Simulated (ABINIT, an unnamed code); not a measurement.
# Quasiparticle gap of NaCoO2 (P6_3/mmc) in ABINIT, part 3 of 3

How does a plane-wave GW calculation on NaCoO2 (P6_3/mmc) run from the first input to the gap?

ABINIT 10.8.3; LDA and many-body steps on it, plane waves. Known limits of the many-body steps: not at the basis limit; no spin polarisation; d states lean on the start; coarse k mesh.

So far. Step 4 (Empty states on the mesh, 3×3×1 mesh, 97 bands): On this mesh the gap is 0.829 eV. The earlier step found 0.663 eV, so this mesh misses an edge. Step 5 (Screening, 3×3×1 mesh, 89 bands, screening to 98 eV): Local fields lower ε∞ by 5 %. On a Γ-centred mesh this coarse the value itself is usually too large, while a short band sum pulls it down.

### 6. Self-energy, 3×3×1 mesh, 89 bands, screening to 98 eV

The self-energy is evaluated for the states that the input lists, and the levels follow from it, in one-shot runs by the linearised quasiparticle equation.

This step: G0W0 on LDA, plane waves, norm-conserving pseudopotentials.

run.abi reads:

```
acell 3*1.0 Angstrom
rprim 
  2.877190663968 0.000000000007 0.000000000000
  -1.438595331990 2.491720206524 0.000000000000
  0.000000000000 0.000000000000 10.389859300000
ntypat 3
znucl 11 27 8
natom 8
typat 1 1 2 2 3 3 3 3
xred 
  0.666666666667 0.333333333333 0.250000000000
  0.333333333333 0.666666666667 0.750000000000
  -0.000000000000 -0.000000000000 0.500000000000
  -0.000000000000 -0.000000000000 0.000000000000
  0.333333333333 0.666666666667 0.404821040000
  0.666666666667 0.333333333333 0.595178960000
  0.666666666667 0.333333333333 0.904821040000
  0.333333333333 0.666666666667 0.095178960000
pp_dirpath "pseudos"
pseudos "Na.upf, Co.upf, O.upf"
ecut 42
ngkpt 3 3 1
nshiftk 1
shiftk 0 0 0
kptopt 1
chksymbreak 0
istwfk *1
occopt 1
irdwfk 1
optdriver 4
nband 89
gwcalctyp 0
ecutsigx 42
symsigma 1
nkptgw 2
kptgw 
  0.0000000000 0.0000000000 0.0000000000
  0.3333333333 0.0000000000 0.0000000000
bdgw 
  37 40
  37 40
ecuteps 3.6
irdscr 1
ppmodel 1
indata_prefix "in"
outdata_prefix "out"
tmpdata_prefix "tmp"
```

Launch:

```bash
OMP_NUM_THREADS=1 mpirun -n 4 abinit run.abi > log
```

Numbers of over 12 decimals in the logs are rounded to 6 here.

Output:

```text
.Version 10.8.3 of ABINIT. v10.8.2 released Aug 2026.

 Symmetries : space group P6_3/m m c (#194); Bravais hP (primitive hexag.)
[... echo of the input left out ...]
== DATASET  1 ==================================================================
-   mpi_nproc: 4, omp_nthreads: 1 (-1 if OMP is not activated)

--- !DatasetInfo
iteration_state: {dtset: 1, }
dimensions: {natom: 8, nkpt: 3, mband: 89, nsppol: 1, nspinor: 1, nspden: 1, mpw: 6582, }
cutoff_energies: {ecut:  42.0, pawecutdg:  -1.0, }
electrons: {nelect:   7.60000000E+01, charge:   0.00000000E+00, occopt:   1.00000000E+00, tsmear:   1.00000000E-02, }

 SIGMA: Calculation of the GW corrections

 Based on a program developped by R.W. Godby, V. Olevano, G. Onida, and L. Reining.
 Incorporated in ABINIT by V. Olevano, G.-M. Rignanese, and M. Torrent.
.Using double precision arithmetic ; gwpc =  8

[... cell and pseudopotentials left out ...]
--------------------------------------------------------------------------------

 ==== K-mesh for the wavefunctions ====
 Number of points in the irreducible wedge :     3
[... list of points left out ...]
 Together with 24 symmetry operations and time-reversal symmetry
 yields     9 points in the full Brillouin Zone.

 ==== Q-mesh for screening function ====
 Number of points in the irreducible wedge :     3
[... list of points left out ...]
 Together with 24 symmetry operations and time-reversal symmetry
 yields     9 points in the full Brillouin Zone.

 vcoul_init : cutoff-mode = AUXILIARY_FUNCTION
 q-points for optical limit:   1
     1)      0.000010    0.000020    0.000030
 setmesh: FFT mesh size selected  =    27x   27x  120
          total number of points  =        87480

 Number of electrons calculated from density =   76.0000; Expected =   76.0000
 average of density, n =  0.151196
 r_s =    1.1645
 omega_plasma =   37.5081 [eV]

 === KS Band Gaps ===
  >>>> For spin  1
   Minimum direct gap =   0.9219 [eV], located at k-point      :   0.3333  0.0000  0.0000
   Fundamental gap    =   0.8287 [eV], Top of valence bands at :   0.0000  0.0000  0.0000
                                       Bottom of conduction at :   0.3333  0.0000  0.0000
 SIGMA fundamental parameters:
 PLASMON POLE MODEL  1
 number of plane-waves for SigmaX                 6483
 number of plane-waves for SigmaC and W            167
 number of plane-waves for wavefunctions          6483
 number of bands                                    89
 number of independent spin polarizations            1
 number of spinorial components                      1
 number of k-points in IBZ                           3
 number of q-points in IBZ                           3
 number of symmetry operations                      24
 number of k-points in BZ                            9
 number of q-points in BZ                            9
 number of frequencies for dSigma/dE                 9
 frequency step for dSigma/dE [eV]                0.25
 number of omega for Sigma on real axis              0
 max omega for Sigma on real axis  [eV]           0.00
 zcut for avoiding poles [eV]                     0.10

 EPSILON^-1 parameters (SCR file):
 dimension of the eps^-1 matrix on file            167
 dimension of the eps^-1 matrix used               167
 number of plane-waves for wavefunctions          6483
 number of bands                                    89
 number of q-points in IBZ                           3
 number of frequencies                               2
 number of real frequencies                          1
 number of imag frequencies                          1

 matrix elements of self-energy operator (all in [eV])

 Perturbative Calculation

--- !SelfEnergy_ee
iteration_state: {dtset: 1, }
kpoint     : [   0.000,    0.000,    0.000, ]
spin       : 1
KS_gap     :    1.808
QP_gap     :    2.951
Delta_QP_KS:    1.143
data: !SigmaeeData |
     Band     E0 <VxcDFT>   SigX SigC(E0)      Z dSigC/dE  Sig(E)    E-E0       E
       37   6.241 -27.669 -34.977   7.866   0.714  -0.400 -27.270   0.399   6.640
       38   6.456 -27.669 -34.797   7.689   0.718  -0.393 -27.266   0.403   6.859
       39   8.264 -27.210 -21.716  -3.364   0.726  -0.378 -25.664   1.546   9.809
       40   8.264 -27.210 -21.716  -3.364   0.726  -0.378 -25.664   1.546   9.809

--- !SelfEnergy_ee
iteration_state: {dtset: 1, }
kpoint     : [   0.333,    0.000,    0.000, ]
spin       : 1
KS_gap     :    0.922
QP_gap     :    1.997
Delta_QP_KS:    1.075
data: !SigmaeeData |
     Band     E0 <VxcDFT>   SigX SigC(E0)      Z dSigC/dE  Sig(E)    E-E0       E
       37   6.262 -28.726 -36.242   8.141   0.709  -0.410 -28.283   0.444   6.705
       38   6.363 -28.756 -36.284   8.153   0.711  -0.407 -28.311   0.444   6.807
       39   7.285 -26.933 -20.826  -4.028   0.731  -0.369 -25.414   1.519   8.804
       40   7.677 -27.640 -21.766  -3.740   0.724  -0.381 -26.096   1.545   9.221

== END DATASET(S) ==============================================================
================================================================================

 -outvars: echo values of variables after computation  --------
           etotal      0.0000000000E+00
            nband          89
             nkpt           3
          spgroup         194
 [... the other variables as echoed above ...]

 Calculation completed.
```

Numbers from this step:

```
G0W0 gap on the points computed              : 1.945 eV
starting gap on the mesh                     : 0.8289 eV
k of the valence top                         : 0, 0, 0
k of the conduction bottom                   : 0.3333, 0, 0
Z at the valence top                         : 0.718
Z at the conduction bottom                   : 0.731
least direct G0W0 gap on the computed points : 1.997 eV
```

The gap on the mesh goes from 0.83 eV to 1.95 eV, a correction of +1.12 eV. The start differs from the 0.66 eV found before because the two sample other k points.

Limits: finite bands, cutoff and mesh; no spin polarisation; d states lean on the start; coarse k mesh. v1 is the top filled band, c1 the lowest empty one. Levels before and after the correction, in eV, zero at the valence-band top of each column:

```csv
,conduction bottom,valence top
Kohn-Sham,0.83,0.00
G0W0,1.95,0.00
```

```csv
,level,energy (eV)
Kohn-Sham,Γ v2,-0.215
Kohn-Sham,Γ v1,0.000
Kohn-Sham,Γ c1-c2,1.808
Kohn-Sham,(0.333 0 0) v2,-0.194
Kohn-Sham,(0.333 0 0) v1,-0.093
Kohn-Sham,(0.333 0 0) c1,0.829
Kohn-Sham,(0.333 0 0) c2,1.221
G0W0,Γ v2,-0.219
G0W0,Γ v1,0.000
G0W0,Γ c1-c2,2.950
G0W0,(0.333 0 0) v2,-0.154
G0W0,(0.333 0 0) v1,-0.052
G0W0,(0.333 0 0) c1,1.945
G0W0,(0.333 0 0) c2,2.362
```

### 8. Summary of results

```
LDA gap                              : 0.60 eV, indirect (only 47 meV under the direct gap)
G0W0 gap on the mesh                 : 1.95 eV
G0W0 gap over the zone (rigid shift) : 1.72 eV
GW settings                          : 3×3×1 mesh, 89 bands, screening to 98 eV, Godby-Needs plasmon pole
known limits                         : not at the basis limit; no spin polarisation; d states lean on the start; coarse k mesh
```

G0W0 moves the gap on the mesh from 0.83 eV to 1.95 eV (+1.12 eV), with Z of 0.72 and 0.73 at the edges. The mesh misses the band edges by 0.22 eV in all; a rigid shift gives 1.72 eV for the zone. Local fields lower the RPA ε∞ on this mesh from 9.83 to 9.34; a Γ-centred mesh this coarse tends to raise both, most where the direct gap is narrow, while a short band sum lowers them. Only 2 of the mesh's irreducible points were corrected, so a valley elsewhere could overtake. Bands and cutoff are finite, so the gap is not at the basis limit. The miss can reach some tenths of an eV and take either sign; the mesh is an error of its own. In the G0W0 run levels were corrected at 2 k points alone, so a gap called «on the mesh» is the least over those, and an edge elsewhere would be missed. A denser mesh or path gives a starting gap of 0.60 eV: the GW mesh misses a band edge, so its gaps are not the fundamental one. The 3×3×1 mesh is coarse for this cell, which bears on the long-range parts of exchange and screening. The runs have no spin polarisation. For a closed low-spin shell that is the natural state; where a d or f shell is open it is a constraint, and the gap is then not the crystal's own. With d states at the gap, one-shot GW leans hard on its start.

[Paths, hosts, dates, memory and timing lines, banners, echoed tables and standing remarks are left out of the program output.]

[Logs are printed without paths, hosts, clocks, repeated set-up lines and the standing remarks that a program may print on its own settings, such as how far it seeks lower states.]

[Runs of the session that timed out or met a known fault of the program may be left out.]

[Hosts, paths, dates, database ids (printed as entryN), source tags and the programs' standing remarks are cut or masked in the printed files.]

[G0W0 gaps are taken among the corrected bands and points alone; a level outside them can change the order at an edge.]

[Where the unnamed code stands beside ABINIT at settings called matched, ABINIT's density can come from a denser mesh and the files from another edition; pairs whose starting gaps differed by over 0.03 eV were left out, so agreement reads better than it is.]
